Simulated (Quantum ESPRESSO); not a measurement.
# SiC (Moissanite 3C): what a setting does to the phonons, part 4 of 8

Aim: how the phonons of SiC (Moissanite 3C) move with one setting, and at what cost.

Quantum ESPRESSO 7.5; DFT LDA, scalar-relativistic, plane waves, PseudoDojo norm-conserving pseudopotentials.

So far. Step 18 (Linear response at Γ, cutoff 102 Ry): The highest optical mode without the LO-TO term lies at 798.3 cm⁻¹, -0.0 from the run before. Step 19 (The series together: ecutwfc): The optical modes lie up to 12.3 cm⁻¹ from the reference run of the series, and 0.04 cm⁻¹ in the run next to it. These are the frequencies of ph.x before the sum rule. The relaxed cell has a = 4.325 Å (conventional setting).

## (21) Zone-centre response, k mesh 2×2×2

The response is a sum over the zone, so the k mesh is scanned at a fixed cell.

It starts from a fresh copy of the ground state of step 20.

Input file ph.in:

```
phonons
&INPUTPH
  prefix = 'x'
  outdir = './tmp'
  fildyn = 's.dyn'
  tr2_ph = 1.0d-18
  epsil  = .true.
/
0.000000000000 0.000000000000 0.000000000000
```

Command:

```bash
> OMP_NUM_THREADS=1 mpirun -n 4 ph.x -nk 2 -in ph.in > ph.out
```

The log of the run:

```text
[banners, grids, parts of the stress and lines that vanish by symmetry left out]
[banner, memory and clock lines left out]
Program PHONON v.7.5

[...]
Exchange-correlation= PW
                           (   1   4   0   0   0   0   0)
[...]
kinetic-energy cut-off    =      82.0000  Ry
     charge density cut-off    =     328.0000  Ry
     convergence threshold     =      1.0E-18
[...]
Exchange-correlation= PW
                           (   1   4   0   0   0   0   0)
[...]
q = (   0.0000000   0.0000000   0.0000000 )
     25 Sym.Ops. (with q -> -q+G )
     G cutoff =  277.5253  (   6866 G-vectors)     FFT grid: ( 36, 36, 36)
     number of k points=     3
[...]
Mode symmetry, T_d (-43m)  point group:
[...]
Dielectric constant
[...]
End of electric fields calculation
          Dielectric constant in cartesian axis
          (      20.447782200       0.000000000       0.000000000 )
[...]
Ey  (       -0.00000        1.11097       -0.00000 )
      Ez  (        0.00000        0.00000        1.11097 )
           atom    2  C     Mean Z*:       -7.45957
      Ex  (       -7.45957        0.00000       -0.00000 )
      Ey  (        0.00000       -7.45957       -0.00000 )
      Ez  (       -0.00000       -0.00000       -7.45957 )
          Effective charges Sum: Mean:       -6.34860
[...]
Effective charges (d Force / dE) in cartesian axis with asr applied:
           atom    1  Si    Mean Z*:        4.28527
[...]
atom    2  C     Mean Z*:       -4.28527
[...]
q = (    0.000000000   0.000000000   0.000000000 )
[...]
freq (    1) =      -0.026357 [THz] =      -0.879166 [cm-1]
     freq (    2) =      -0.026357 [THz] =      -0.879166 [cm-1]
     freq (    3) =      -0.026357 [THz] =      -0.879166 [cm-1]
     freq (    4) =      24.371662 [THz] =     812.951145 [cm-1]
     freq (    5) =      24.371662 [THz] =     812.951145 [cm-1]
     freq (    6) =      24.371662 [THz] =     812.951145 [cm-1]
[...]
Mode symmetry, T_d (-43m)  point group:
     freq (   1-   3) =         -0.9  [cm-1]   --> T_2  G_15 P_4   I+R
     freq (   4-   6) =        813.0  [cm-1]   --> T_2  G_15 P_4   I+R
```

The job ended after 4.3 s (4 MPI ranks of Intel Xeon 6975P-C (Granite Rapids), shared host; 16 s of CPU time).

## (22) Self-consistent run for the response, k mesh 3×3×3

Input file scf.in:

```
&CONTROL
  calculation = 'scf'
  prefix      = 'x'
  outdir      = './tmp'
  pseudo_dir  = './pseudo'
  tprnfor     = .true.
  tstress     = .true.
/
&SYSTEM
  ibrav       = 0
  nat         = 2
  ntyp        = 2
  ecutwfc     = 82.0
  occupations = 'fixed'
  nbnd        = 6
/
&ELECTRONS
  conv_thr         = 1.0d-12
  mixing_beta      = 0.7
  electron_maxstep = 100
/
ATOMIC_SPECIES
 Si     28.0850  Si.upf
 C      12.0110  C.upf
CELL_PARAMETERS angstrom
    -2.162620712    0.000000000    2.162620712
     0.000000000    2.162620712    2.162620712
    -2.162620712    2.162620712    0.000000000
ATOMIC_POSITIONS crystal
 Si     0.000000000   0.000000000   0.000000000
 C      0.250000000   0.250000000   0.250000000
K_POINTS automatic
 3 3 3 0 0 0
```

Command:

```bash
> OMP_NUM_THREADS=1 mpirun -n 4 pw.x -nk 4 -in scf.in > scf.out
```

The log of the run:

```text
[banners, grids, parts of the stress and lines that vanish by symmetry left out]
[banner, memory and clock lines left out]
Program PWSCF v.7.5

[...]
kinetic-energy cutoff     =      82.0000  Ry
     charge density cutoff     =     328.0000  Ry
     scf convergence threshold =      1.0E-12
[...]
Exchange-correlation= SLA  PW   NOGX NOGC
                           (   1   4   0   0   0   0   0)
[...]
24 Sym. Ops. (no inversion) found
[...]
number of k points=     4
[...]
End of self-consistent calculation
[...]
highest occupied, lowest unoccupied level (ev):     9.7075   12.1527
!    total energy              =     -20.59616601 Ry
[...]
convergence has been achieved in  21 iterations
[...]
atom    1 type  1   force =     0.00000000   -0.00000000    0.00000000
     atom    2 type  2   force =     0.00000000    0.00000000    0.00000000
     Total force =     0.000000     Total SCF correction =     0.000000
[...]
total   stress  (Ry/bohr**3)                   (kbar)     P=       15.84
[...]
XML data file, charge density, pseudopotentials, collected wavefunctions
```

It took 1.9 s on 4 MPI ranks.

## (23) Linear response at Γ, k mesh 3×3×3

It starts from a fresh copy of the ground state of step 22.

ph.in is that of step 21.

Command:

```bash
> OMP_NUM_THREADS=1 mpirun -n 4 ph.x -nk 4 -in ph.in > ph.out
```

The log of the run:

```text
[banners, grids, parts of the stress and lines that vanish by symmetry left out]
[banner, memory and clock lines left out]
Program PHONON v.7.5

[...]
Exchange-correlation= PW
                           (   1   4   0   0   0   0   0)
[...]
kinetic-energy cut-off    =      82.0000  Ry
     charge density cut-off    =     328.0000  Ry
     convergence threshold     =      1.0E-18
[...]
Exchange-correlation= PW
                           (   1   4   0   0   0   0   0)
[...]
q = (   0.0000000   0.0000000   0.0000000 )
     25 Sym.Ops. (with q -> -q+G )
     G cutoff =  277.5253  (  13731 G-vectors)     FFT grid: ( 36, 36, 36)
     number of k points=     4
[...]
Mode symmetry, T_d (-43m)  point group:
[...]
Dielectric constant
[...]
End of electric fields calculation
          Dielectric constant in cartesian axis
          (      11.965751660      -0.000000000      -0.000000000 )
[...]
Ey  (        0.00000        2.12568        0.00000 )
      Ez  (        0.00000        0.00000        2.12568 )
           atom    2  C     Mean Z*:       -4.51278
      Ex  (       -4.51278        0.00000        0.00000 )
      Ey  (        0.00000       -4.51278        0.00000 )
      Ez  (        0.00000        0.00000       -4.51278 )
          Effective charges Sum: Mean:       -2.38710
[...]
Effective charges (d Force / dE) in cartesian axis with asr applied:
           atom    1  Si    Mean Z*:        3.31923
[...]
atom    2  C     Mean Z*:       -3.31923
[...]
q = (    0.000000000   0.000000000   0.000000000 )
[...]
freq (    1) =      -0.047768 [THz] =      -1.593372 [cm-1]
     freq (    2) =      -0.047768 [THz] =      -1.593372 [cm-1]
     freq (    3) =      -0.047768 [THz] =      -1.593372 [cm-1]
     freq (    4) =      24.133947 [THz] =     805.021829 [cm-1]
     freq (    5) =      24.133947 [THz] =     805.021829 [cm-1]
     freq (    6) =      24.133947 [THz] =     805.021829 [cm-1]
[...]
Mode symmetry, T_d (-43m)  point group:
     freq (   1-   3) =         -1.6  [cm-1]   --> T_2  G_15 P_4   I+R
     freq (   4-   6) =        805.0  [cm-1]   --> T_2  G_15 P_4   I+R
```

Run time: 4 s. Hardware: 4 MPI ranks.

## (24) Self-consistent run for the response, k mesh 4×4×4

Edit scf.in of step 22 so:

```diff
@@ -32,2 +32,2 @@
 K_POINTS automatic
- 3 3 3 0 0 0
+ 4 4 4 0 0 0
```

Command:

```bash
> OMP_NUM_THREADS=1 mpirun -n 4 pw.x -nk 4 -in scf.in > scf.out
```

The log of the run:

```text
[banners, grids, parts of the stress and lines that vanish by symmetry left out]
[banner, memory and clock lines left out]
Program PWSCF v.7.5

[...]
kinetic-energy cutoff     =      82.0000  Ry
     charge density cutoff     =     328.0000  Ry
     scf convergence threshold =      1.0E-12
[...]
Exchange-correlation= SLA  PW   NOGX NOGC
                           (   1   4   0   0   0   0   0)
[...]
24 Sym. Ops. (no inversion) found
[...]
number of k points=     8
[...]
End of self-consistent calculation
[...]
highest occupied, lowest unoccupied level (ev):     9.5964   10.8510
!    total energy              =     -20.62435329 Ry
[...]
convergence has been achieved in  15 iterations
[...]
atom    1 type  1   force =    -0.00000000   -0.00000000   -0.00000000
     atom    2 type  2   force =     0.00000000    0.00000000    0.00000000
     Total force =     0.000000     Total SCF correction =     0.000000
[...]
total   stress  (Ry/bohr**3)                   (kbar)     P=        3.95
[...]
XML data file, charge density, pseudopotentials, collected wavefunctions
```

Wall time 1.9 s (4 MPI ranks); 6.6 s of CPU time.

## (25) Linear response at Γ, k mesh 4×4×4

It starts from a fresh copy of the ground state of step 24.

ph.in is that of step 23.

Command:

```bash
> OMP_NUM_THREADS=1 mpirun -n 4 ph.x -nk 4 -in ph.in > ph.out
```

The log of the run:

```text
[banners, grids, parts of the stress and lines that vanish by symmetry left out]
[banner, memory and clock lines left out]
Program PHONON v.7.5

[...]
Exchange-correlation= PW
                           (   1   4   0   0   0   0   0)
[...]
kinetic-energy cut-off    =      82.0000  Ry
     charge density cut-off    =     328.0000  Ry
     convergence threshold     =      1.0E-18
[...]
Exchange-correlation= PW
                           (   1   4   0   0   0   0   0)
[...]
q = (   0.0000000   0.0000000   0.0000000 )
     25 Sym.Ops. (with q -> -q+G )
     G cutoff =  277.5253  (  13731 G-vectors)     FFT grid: ( 36, 36, 36)
     number of k points=     8
[...]
Mode symmetry, T_d (-43m)  point group:
[...]
Dielectric constant
[...]
End of electric fields calculation
          Dielectric constant in cartesian axis
          (       9.312807052      -0.000000000       0.000000000 )
[...]
Ey  (       -0.00000        2.46529        0.00000 )
      Ez  (        0.00000        0.00000        2.46529 )
           atom    2  C     Mean Z*:       -3.46223
      Ex  (       -3.46223       -0.00000       -0.00000 )
      Ey  (       -0.00000       -3.46223       -0.00000 )
      Ez  (       -0.00000       -0.00000       -3.46223 )
          Effective charges Sum: Mean:       -0.99693
[...]
Effective charges (d Force / dE) in cartesian axis with asr applied:
           atom    1  Si    Mean Z*:        2.96376
[...]
atom    2  C     Mean Z*:       -2.96376
[...]
q = (    0.000000000   0.000000000   0.000000000 )
[...]
freq (    1) =       0.036047 [THz] =       1.202383 [cm-1]
     freq (    2) =       0.036047 [THz] =       1.202383 [cm-1]
     freq (    3) =       0.036047 [THz] =       1.202383 [cm-1]
     freq (    4) =      24.012923 [THz] =     800.984887 [cm-1]
     freq (    5) =      24.012923 [THz] =     800.984887 [cm-1]
     freq (    6) =      24.012923 [THz] =     800.984887 [cm-1]
[...]
Mode symmetry, T_d (-43m)  point group:
     freq (   1-   3) =          1.2  [cm-1]   --> T_2  G_15 P_4   I+R
     freq (   4-   6) =        801.0  [cm-1]   --> T_2  G_15 P_4   I+R
```

Elapsed: 5.4 s, on 4 MPI ranks; 21 s of CPU time.

## (26) Self-consistent run for the response, k mesh 6×6×6

Edit scf.in of step 24 so:

```diff
@@ -32,2 +32,2 @@
 K_POINTS automatic
- 4 4 4 0 0 0
+ 6 6 6 0 0 0
```

Command:

```bash
> OMP_NUM_THREADS=1 mpirun -n 4 pw.x -nk 4 -in scf.in > scf.out
```

The log of the run:

```text
[banners, grids, parts of the stress and lines that vanish by symmetry left out]
[banner, memory and clock lines left out]
Program PWSCF v.7.5

[...]
kinetic-energy cutoff     =      82.0000  Ry
     charge density cutoff     =     328.0000  Ry
     scf convergence threshold =      1.0E-12
[...]
Exchange-correlation= SLA  PW   NOGX NOGC
                           (   1   4   0   0   0   0   0)
[...]
24 Sym. Ops. (no inversion) found
[...]
number of k points=    16
[...]
End of self-consistent calculation
[...]
highest occupied, lowest unoccupied level (ev):     9.5455   10.8485
!    total energy              =     -20.63298114 Ry
[...]
convergence has been achieved in  17 iterations
[...]
atom    1 type  1   force =    -0.00000000    0.00000000   -0.00000000
     atom    2 type  2   force =    -0.00000000   -0.00000000   -0.00000000
     Total force =     0.000000     Total SCF correction =     0.000000
[...]
total   stress  (Ry/bohr**3)                   (kbar)     P=        0.27
[...]
XML data file, charge density, pseudopotentials, collected wavefunctions
```

Run time: 2.2 s. Hardware: 4 MPI ranks.

## (27) Zone-centre response, k mesh 6×6×6

It starts from a fresh copy of the ground state of step 26.

ph.in is that of step 25.

Command:

```bash
> OMP_NUM_THREADS=1 mpirun -n 4 ph.x -nk 4 -in ph.in > ph.out
```

The log of the run:

```text
[banners, grids, parts of the stress and lines that vanish by symmetry left out]
[banner, memory and clock lines left out]
Program PHONON v.7.5

[...]
Exchange-correlation= PW
                           (   1   4   0   0   0   0   0)
[...]
kinetic-energy cut-off    =      82.0000  Ry
     charge density cut-off    =     328.0000  Ry
     convergence threshold     =      1.0E-18
[...]
Exchange-correlation= PW
                           (   1   4   0   0   0   0   0)
[...]
q = (   0.0000000   0.0000000   0.0000000 )
     25 Sym.Ops. (with q -> -q+G )
     G cutoff =  277.5253  (  13731 G-vectors)     FFT grid: ( 36, 36, 36)
     number of k points=    16
[...]
Mode symmetry, T_d (-43m)  point group:
[...]
Dielectric constant
[...]
End of electric fields calculation
          Dielectric constant in cartesian axis
          (       7.465138871       0.000000000      -0.000000000 )
[...]
Ey  (        0.00000        2.67306        0.00000 )
      Ez  (        0.00000       -0.00000        2.67306 )
           atom    2  C     Mean Z*:       -2.85819
      Ex  (       -2.85819        0.00000       -0.00000 )
      Ey  (        0.00000       -2.85819       -0.00000 )
      Ez  (       -0.00000        0.00000       -2.85819 )
          Effective charges Sum: Mean:       -0.18514
[...]
Effective charges (d Force / dE) in cartesian axis with asr applied:
           atom    1  Si    Mean Z*:        2.76562
[...]
atom    2  C     Mean Z*:       -2.76562
[...]
q = (    0.000000000   0.000000000   0.000000000 )
[...]
freq (    1) =      -0.015242 [THz] =      -0.508415 [cm-1]
     freq (    2) =      -0.015242 [THz] =      -0.508415 [cm-1]
     freq (    3) =      -0.015242 [THz] =      -0.508415 [cm-1]
     freq (    4) =      23.945061 [THz] =     798.721251 [cm-1]
     freq (    5) =      23.945061 [THz] =     798.721251 [cm-1]
     freq (    6) =      23.945061 [THz] =     798.721251 [cm-1]
[...]
Mode symmetry, T_d (-43m)  point group:
     freq (   1-   3) =         -0.5  [cm-1]   --> T_2  G_15 P_4   I+R
     freq (   4-   6) =        798.7  [cm-1]   --> T_2  G_15 P_4   I+R
```

Wall time 9.5 s (4 MPI ranks); 37 s of CPU time.

## (28) Self-consistent run for the response, k mesh 8×8×8

Edit scf.in of step 26 so:

```diff
@@ -32,2 +32,2 @@
 K_POINTS automatic
- 6 6 6 0 0 0
+ 8 8 8 0 0 0
```

Command:

```bash
> OMP_NUM_THREADS=1 mpirun -n 4 pw.x -nk 4 -in scf.in > scf.out
```

The log of the run:

```text
[banners, grids, parts of the stress and lines that vanish by symmetry left out]
[banner, memory and clock lines left out]
Program PWSCF v.7.5

[...]
kinetic-energy cutoff     =      82.0000  Ry
     charge density cutoff     =     328.0000  Ry
     scf convergence threshold =      1.0E-12
[...]
Exchange-correlation= SLA  PW   NOGX NOGC
                           (   1   4   0   0   0   0   0)
[...]
24 Sym. Ops. (no inversion) found
[...]
number of k points=    29
[...]
End of self-consistent calculation
[...]
highest occupied, lowest unoccupied level (ev):     9.5389   10.8482
!    total energy              =     -20.63370368 Ry
[...]
convergence has been achieved in  17 iterations
[...]
atom    1 type  1   force =     0.00000000    0.00000000   -0.00000000
     atom    2 type  2   force =     0.00000000   -0.00000000    0.00000000
     Total force =     0.000000     Total SCF correction =     0.000000
[...]
total   stress  (Ry/bohr**3)                   (kbar)     P=       -0.09
[...]
XML data file, charge density, pseudopotentials, collected wavefunctions
```

Wall time 2.8 s (4 MPI ranks).

## (29) Zone-centre response, k mesh 8×8×8

It starts from a fresh copy of the ground state of step 28.

ph.in is that of step 27.

Command:

```bash
> OMP_NUM_THREADS=1 mpirun -n 4 ph.x -nk 4 -in ph.in > ph.out
```

The log of the run:

```text
[banners, grids, parts of the stress and lines that vanish by symmetry left out]
[banner, memory and clock lines left out]
Program PHONON v.7.5

[...]
Exchange-correlation= PW
                           (   1   4   0   0   0   0   0)
[...]
kinetic-energy cut-off    =      82.0000  Ry
     charge density cut-off    =     328.0000  Ry
     convergence threshold     =      1.0E-18
[...]
Exchange-correlation= PW
                           (   1   4   0   0   0   0   0)
[...]
q = (   0.0000000   0.0000000   0.0000000 )
     25 Sym.Ops. (with q -> -q+G )
     G cutoff =  277.5253  (  13731 G-vectors)     FFT grid: ( 36, 36, 36)
     number of k points=    29
[...]
Mode symmetry, T_d (-43m)  point group:
[...]
Dielectric constant
[...]
End of electric fields calculation
          Dielectric constant in cartesian axis
          (       7.020575129       0.000000000      -0.000000000 )
[...]
Ey  (        0.00000        2.71236       -0.00000 )
      Ez  (        0.00000       -0.00000        2.71236 )
           atom    2  C     Mean Z*:       -2.74891
      Ex  (       -2.74891        0.00000        0.00000 )
      Ey  (        0.00000       -2.74891        0.00000 )
      Ez  (       -0.00000       -0.00000       -2.74891 )
          Effective charges Sum: Mean:       -0.03655
[...]
Effective charges (d Force / dE) in cartesian axis with asr applied:
           atom    1  Si    Mean Z*:        2.73064
[...]
atom    2  C     Mean Z*:       -2.73064
[...]
q = (    0.000000000   0.000000000   0.000000000 )
[...]
freq (    1) =      -0.028128 [THz] =      -0.938256 [cm-1]
     freq (    2) =      -0.028128 [THz] =      -0.938256 [cm-1]
     freq (    3) =      -0.028128 [THz] =      -0.938256 [cm-1]
     freq (    4) =      23.935082 [THz] =     798.388411 [cm-1]
     freq (    5) =      23.935082 [THz] =     798.388411 [cm-1]
     freq (    6) =      23.935082 [THz] =     798.388411 [cm-1]
[...]
Mode symmetry, T_d (-43m)  point group:
     freq (   1-   3) =         -0.9  [cm-1]   --> T_2  G_15 P_4   I+R
     freq (   4-   6) =        798.4  [cm-1]   --> T_2  G_15 P_4   I+R
```

It took 14 s on 4 MPI ranks.

## (30) Linear response at Γ, k mesh 12×12×12

It starts from a fresh copy of the ground state of step 4.

ph.in is that of step 29.

The log of the run:

```text
[banners, grids, parts of the stress and lines that vanish by symmetry left out]
[banner, memory and clock lines left out]
Program PHONON v.7.5

[...]
Exchange-correlation= PW
                           (   1   4   0   0   0   0   0)
[...]
kinetic-energy cut-off    =      82.0000  Ry
     charge density cut-off    =     328.0000  Ry
     convergence threshold     =      1.0E-18
[...]
Exchange-correlation= PW
                           (   1   4   0   0   0   0   0)
[...]
q = (   0.0000000   0.0000000   0.0000000 )
     25 Sym.Ops. (with q -> -q+G )
     G cutoff =  277.5253  (  13731 G-vectors)     FFT grid: ( 36, 36, 36)
     number of k points=    72
[...]
Mode symmetry, T_d (-43m)  point group:
[...]
Dielectric constant
[...]
End of electric fields calculation
          Dielectric constant in cartesian axis
          (       6.878381811       0.000000000      -0.000000000 )
[...]
Ey  (       -0.00000        2.72210       -0.00000 )
      Ez  (        0.00000       -0.00000        2.72210 )
           atom    2  C     Mean Z*:       -2.72355
      Ex  (       -2.72355       -0.00000        0.00000 )
      Ey  (       -0.00000       -2.72355       -0.00000 )
      Ez  (        0.00000       -0.00000       -2.72355 )
          Effective charges Sum: Mean:       -0.00145
[...]
Effective charges (d Force / dE) in cartesian axis with asr applied:
           atom    1  Si    Mean Z*:        2.72283
[...]
atom    2  C     Mean Z*:       -2.72283
[...]
q = (    0.000000000   0.000000000   0.000000000 )
[...]
freq (    1) =      -0.033353 [THz] =      -1.112539 [cm-1]
     freq (    2) =      -0.033353 [THz] =      -1.112539 [cm-1]
     freq (    3) =      -0.033353 [THz] =      -1.112539 [cm-1]
     freq (    4) =      23.933136 [THz] =     798.323485 [cm-1]
     freq (    5) =      23.933136 [THz] =     798.323485 [cm-1]
     freq (    6) =      23.933136 [THz] =     798.323485 [cm-1]
[...]
Mode symmetry, T_d (-43m)  point group:
     freq (   1-   3) =         -1.1  [cm-1]   --> T_2  G_15 P_4   I+R
     freq (   4-   6) =        798.3  [cm-1]   --> T_2  G_15 P_4   I+R
```

Run time: 29 s. Hardware: 4 MPI ranks; 1.9 min of CPU time.

The highest optical mode without the LO-TO term lies at 798.3 cm⁻¹, -0.1 from the run before.

[end of part 4 of 8]

[Host names and launcher messages were left out of these logs when they were recorded.]

[Logs are printed without paths, hosts, clocks, repeated set-up lines and the standing remarks that a program may print on its own settings, such as how far it seeks lower states.]

[Hosts, paths, dates, database ids (printed as entryN), source tags and the programs' standing remarks are cut or masked in the printed files.]
